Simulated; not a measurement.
# The vacancy V_O in ThSiO4 (I4_1/amd) at charge 0, part 2 of 2

Aim: the structure, spin and electronic states of V_O in ThSiO4 (I4_1/amd) with charge 0. The model is a cell of 48 host atoms with 1 O taken out.

Plane-wave PAW DFT, r2SCAN; relaxation and single points of a defect supercell.

So far: Starting point; Geometry, r2SCAN.

## Step 3: Single point

Level of this step: plane-wave PAW DFT, r2SCAN; single point of a neutral defect supercell on the structure relaxed with r2SCAN.

This run also reports how far each state near the gap is spread.

Input file q0.point/input.yaml:

```yaml
crystal:
  checkpoint: "../q0.relax.run"
  host: checkpoint
basis:
  ecutwfc: 500
  xc_grid: 2
hamiltonian:
  xc: r2scan
kpoints:
  mp_grid: { grid: [1, 1, 1] }
scf:
  occupations: { method: fermi_dirac, width: 0.01 }
  max_iter: 60
output:
  forces: true
  eigenvalues: true
  charged_corrections:
    epsilon: [3.7, 3.7, 3.93]
    static_epsilon: [14.53, 14.53, 12.47]
    defect_position: [0.494476, 0.670693, 0.505524]
  eigenstates: { localisation: true }
  populations: true
  band_densities: [{ bands: [v1, v1] }, { bands: [c1, c1] }]
  write_density: true
  write_potential: true
  volumetric_format: npy
checkpoint:
  read: "../q0.relax.run"
  write: "../q0.point.run"
  compress: false
  write_wavefunctions: false
  write_every: 100000
```

Run with:

```bash
dft run input.yaml --threads 4 --pin off --max-ram 7536MiB --backend cpu --events-out ev --progress --plain --runs-dir out
```

Numbers of over 12 decimals in the logs are rounded to 6 here.

Output:

```text
[...]
crystal.checkpoint: the structure is that of <dir>, a `relax` run, at its step 7: its result, under r2scan at a charge of 0 e; 47 atoms read, 0 with a starting moment; crystal.structure_sha256 for this input is
Th: projections on atomic orbitals take those of the free atom [Xe 4f14 5d10] 5f0 6s2 6p6 6d2 7s2, of charge +0.00 (hamiltonian.pseudopotentials.projection_atoms); [...]
[...]
Crystal: 47 atoms, lattice volume = 647.190 Å³
Basis set: ecut = 500 eV, 16423 PW (Γ), exchange–correlation on 144×144×150 points (8 copies of the dense FFT grid, shifted against one another)
Bands: 204, of which v1, the nominal top of the filled ones, is band 157 counted from 1 (156 counted from 0)
Symmetry: 1 space group operations
[...]
k-points: 1
[...]
SCF iter   2: F=-128782.319810 eV  HF=-128782.319810 eV  |F-HF|=5.37e-9  |Δ(HF+E_count)|=   8.03e-9  Δρ=1.03e-6  dr2=7.72e-9  dr2_τ=3.34e-10  ethr=5.49e-12  ⟨swp⟩=8.0  Hψ=1087  notcnv=0
SCF 1 converged in 2 iterations: F = -128782.319810 eV  dr2 = 7.72e-9
[...]
SCF converged after 2 iterations
Free energy (F): -128782.319810 eV
[...]
Internal energy: -128782.319810 eV  (E = F + TS)
E sigma→0 (E₀):  -128782.319810 eV
Fermi energy:    10.894540 eV
[...]
--- Forces (eV/Å), atoms counted from 1 ---
  atom   1  Th     0.00586904     0.01085073    -0.00126229
  atom   2  Th     0.00939811     0.00140435     0.01243004
  [... 1 atom left out ...]
  atom   4  Th    -0.00304761     0.00174335     0.00839682
  [... 1 atom left out ...]
  atom   6  Th    -0.01501050     0.00208308     0.00654536
  [... 4 atoms left out ...]
  atom  11  Si    -0.00908970    -0.00061316    -0.00198200
  [... 8 atoms left out ...]
  atom  20  O      0.00677519    -0.00047583     0.00131116
  [... 4 atoms left out ...]
  atom  25  O      0.00554419     0.00027559     0.00074409
  atom  26  O     -0.00234759     0.00145513     0.00206067
  [... 3 atoms left out ...]
  atom  30  O     -0.01320833    -0.00066541    -0.01410604
  [... 2 atoms left out ...]
  atom  33  O     -0.00277802     0.00202848    -0.01025936
  [... 8 atoms left out ...]
  atom  42  O     -0.00541252     0.00006993     0.00166596
  [... 3 atoms left out ...]
  atom  46  O     -0.00133390    -0.00179221    -0.00813140
  [... 1 atom left out ...]
  max |Σ_I F_I| component: 5.67e-4 eV/Å
--- Band table (eV) ---
[...]
--- Löwdin populations: 47 sites ---
  site symbol       q [e]
     0     Th     10.6207
     1     Th     10.6193
  [... 1 atom left out ...]
     3     Th     10.7281
  [... 1 atom left out ...]
     5     Th     10.6884
  [... 4 atoms left out ...]
    10     Si      2.9290
  [... 8 atoms left out ...]
    19      O      6.6981
  [... 4 atoms left out ...]
    24      O      6.6982
    25      O      6.7035
  [... 3 atoms left out ...]
    29      O      6.6731
  [... 2 atoms left out ...]
    32      O      6.6747
  [... 8 atoms left out ...]
    41      O      6.7028
  [... 3 atoms left out ...]
    45      O      6.6747
  [... 1 atom left out ...]
  spilling = 0.007317 (of n_electrons = 314.000000)
--- Band densities, each state counted as filled ---
  window                                       electrons  max residual (eV)  cut levels
  bands: [v1, v1]                               2.000000             1.0e-9           0
  bands: [c1, c1]                               2.000000             1.3e-5           0
```

It took 5.8 s on 4 threads of Arm Neoverse V1, shared host; peak memory 0.98 GiB.

From eigenstates.tsv, first k-point; energies on the run's zero. The participation number counts the atoms that a state is spread over, of 47; bands count from 0.

```csv
spin,band,energy (eV),occupation,participation,largest share on,share
both,151,6.775,2.00,23.5,O30,0.10
both,152,6.828,2.00,11.2,O32,0.11
both,153,6.890,2.00,10.5,O31,0.11
both,154,7.011,2.00,17.8,O33,0.10
both,155,7.061,2.00,22.9,O33,0.08
both,156,9.136,2.00,4.1,Si11,0.47
both,157,12.655,0.00,6.1,Th6,0.34
both,158,12.674,0.00,5.0,Th6,0.40
both,159,12.789,0.00,11.8,Th6,0.20
both,160,12.902,0.00,8.3,Th6,0.23
both,161,12.910,0.00,9.7,Th3,0.17
```

Under r2SCAN at the zone centre alone, the highest filled state is spread over 4 of 47 atoms, and the lowest empty one, 3.52 eV above it, is spread over 6 of 47 atoms.

Löwdin populations of the atoms near the centre, and their excess over far atoms of the same element, which can also hold differences between inequivalent host sites (the log counts sites from 0):

```csv
atom,distance from the centre (Å),electrons,excess
Si11,1.46,2.929,0.652
Th6,2.38,10.688,0.065
O30,2.49,6.673,-0.030
Th4,2.51,10.728,0.104
O33,2.73,6.675,-0.028
O46,2.74,6.675,-0.028
O42,2.80,6.703,0.000
O20,3.03,6.698,-0.005
```

Smooth density of the highest filled band in the ac plane at fractional y = 0.671, through the centre, with atoms of Th and Si and O within 0.45 Å of it.

Ten steps, logarithmic in the rise over the least value, from '0' (0.00 Å⁻³) to '9' (0.22 Å⁻³), each cell a mean:
```
000001110000000000000000000
000001221000000000000000000
000000132000000000000000000
000000001000000000000000000
000000001100000000000000000
000000000000000000000000000
000000001111000000000000000
000000023344321100000000000
000000124566654310000000000
000000124677776532000000000
000000024688987653100000000
000000003689999865210000000
000000001468999876410000000
000000000147899987520000000
001111000024678877520100000
001111000001355655313310000
000000000000122221145310000
000000000000000000355322100
000000000000000000133133210
000000000000000000000012210
000000000000000000000000000
000000000000000000000000232
200000000000000000000000365
300000000000000000000000135
```
Columns run along a (9.5 Å), rows up along c (10.1 Å). Atoms in or near the plane, at fractional coordinates: Th at (0.13, 0.38), Si at (0.13, 0.87), O at (0.30, 0.88), O at (0.96, 0.04), O at (0.38, 0.12).

Smooth density of the lowest empty band in the ac plane at fractional y = 0.671, through the centre, with atoms of Th and Si and O within 0.45 Å of it.

Ten steps, logarithmic in the rise over the least value, from '0' (0.00 Å⁻³) to '9' (0.13 Å⁻³), each cell a mean:
```
333333333333333333333333333
333333433333333333333333333
333333443333333333333333333
333333333333333333333333333
333333333333333344333333333
333333333334443344433333333
333333333345665433333333333
333333333346776543333333333
333333333335677754333333333
333333334433567765433333333
333333334444346776543333333
333333334555434667654333333
333333333566653467765333333
444443333456665347886433334
455553333345666545898433333
445665333334566654699454333
333444333333445555457897533
333333333333333444303787543
333333333333333333344254333
333333333333333333345423333
333333333333333333344433333
333333333333333333333333333
333333333333333333333333333
333333333333333333333333333
```
Columns run along a (9.5 Å), rows up along c (10.1 Å). Atoms in or near the plane, at fractional coordinates: Th at (0.13, 0.38), Si at (0.13, 0.87), O at (0.30, 0.88), O at (0.96, 0.04), O at (0.38, 0.12).

Electrostatic potential energy in the ac plane at fractional y = 0.671, through the centre, with atoms of Th and Si and O within 0.45 Å of it. With pseudopotentials it is smooth inside the atoms' cores, unlike the true potential.

Ten even steps from '0' (-42 eV) to '9' (14 eV), each cell a mean:
```
578899999988889999999999975
754589889988888999989999998
740047535898888898877899999
851005633699988888766789999
985324776689999878753478999
998767889999999878863357999
999988899999999999987567899
999999999999999999999888899
999999999999999999999998668
999999999999999999999999856
899999999999999999999999987
888899999999999999999999998
655689999999999999999999987
400147999999999998888999987
400004799999999987666789997
610000589999999987422478998
862000478999999997400026899
987423578999999998620004789
999877788889999999863003689
999998898446999999987545789
999999998412699999998877889
999999999742599999999998668
899999999987799999999998424
599999999988899999999999622
```
Columns run along a (9.5 Å; values clipped at the 3rd and 97th percentile), rows up along c (10.1 Å). Atoms in or near the plane, at fractional coordinates: Th at (0.13, 0.38), Si at (0.13, 0.87), O at (0.30, 0.88), O at (0.96, 0.04), O at (0.38, 0.12).

From the caveats of place-levels on the r2SCAN run of this state at the zone centre alone, each cut to its opening words:

- charge 0: its only k-point is the zone centre, where a defect's energies can be off by tenths of an eV or more
- charge 0: the far atoms show a dipole or second moment of the defect's charge, for which the correction takes or leaves out 0.128 eV: further moments aren't read, and [...]

## Step 4: Results

```
charge                                                                 : 0
total moment                                                           : none, the run has no spin polarisation
energy gained in the first finished relaxation of this state as set up : 3.30 eV, from the randomly displaced start
largest displacement from the ideal sites                              : 0.19 Å
atoms nearest to the centre                                            : Si 1.46, Th 2.38, O 2.49, Th 2.51, O 2.73, O 2.74 Å
highest filled state at the first k-point                              : spread over 4 of 47 atoms
lowest empty state at the first k-point                                : 3.52 eV above it, spread over 6 of 47 atoms
```

In words: At charge 0 the cell relaxes by 3.30 eV from its start (a figure that depends in part on that start) in its first finished relaxation; after the last one (r2SCAN) atoms stand up to 0.19 Å from the ideal sites; at the first k-point the highest filled state is spread over 4 of 47 atoms and the lowest empty one lies 3.52 eV above it. place-levels (r2SCAN) holds charge 0 at 0 μB, and puts (+1/0) at 2.34 eV and (0/−1) at 5.48 eV above the valence top, with a gap of 5.62 eV. The energy fell by 3.304 eV from the randomly displaced start; against the sites as typed, Si11 ends farthest off, by 0.19 Å, once the mean shift is taken out. What this leaves open: sampling at the zone centre alone can move energies of charged and open-shell states by tenths of an eV or more in cells of this size; r2SCAN makes the gap too small and tends to spread out bound carriers; spin–orbit coupling, which can matter with heavy atoms, is left out.

[Logs are printed without paths, hosts, clocks, repeated set-up lines and the standing remarks that a program may print on its own settings, such as how far it seeks lower states.]

[Hosts, paths, dates, database ids (printed as entryN), source tags and the programs' standing remarks are cut or masked in the printed files.]

[A defect's name tells the site on which it was built; relaxed atoms can leave that site.]

[For some hosts the program warned that the k-mesh of the response run may be too coarse for force constants and the static dielectric constant; such warnings are not shown here.]
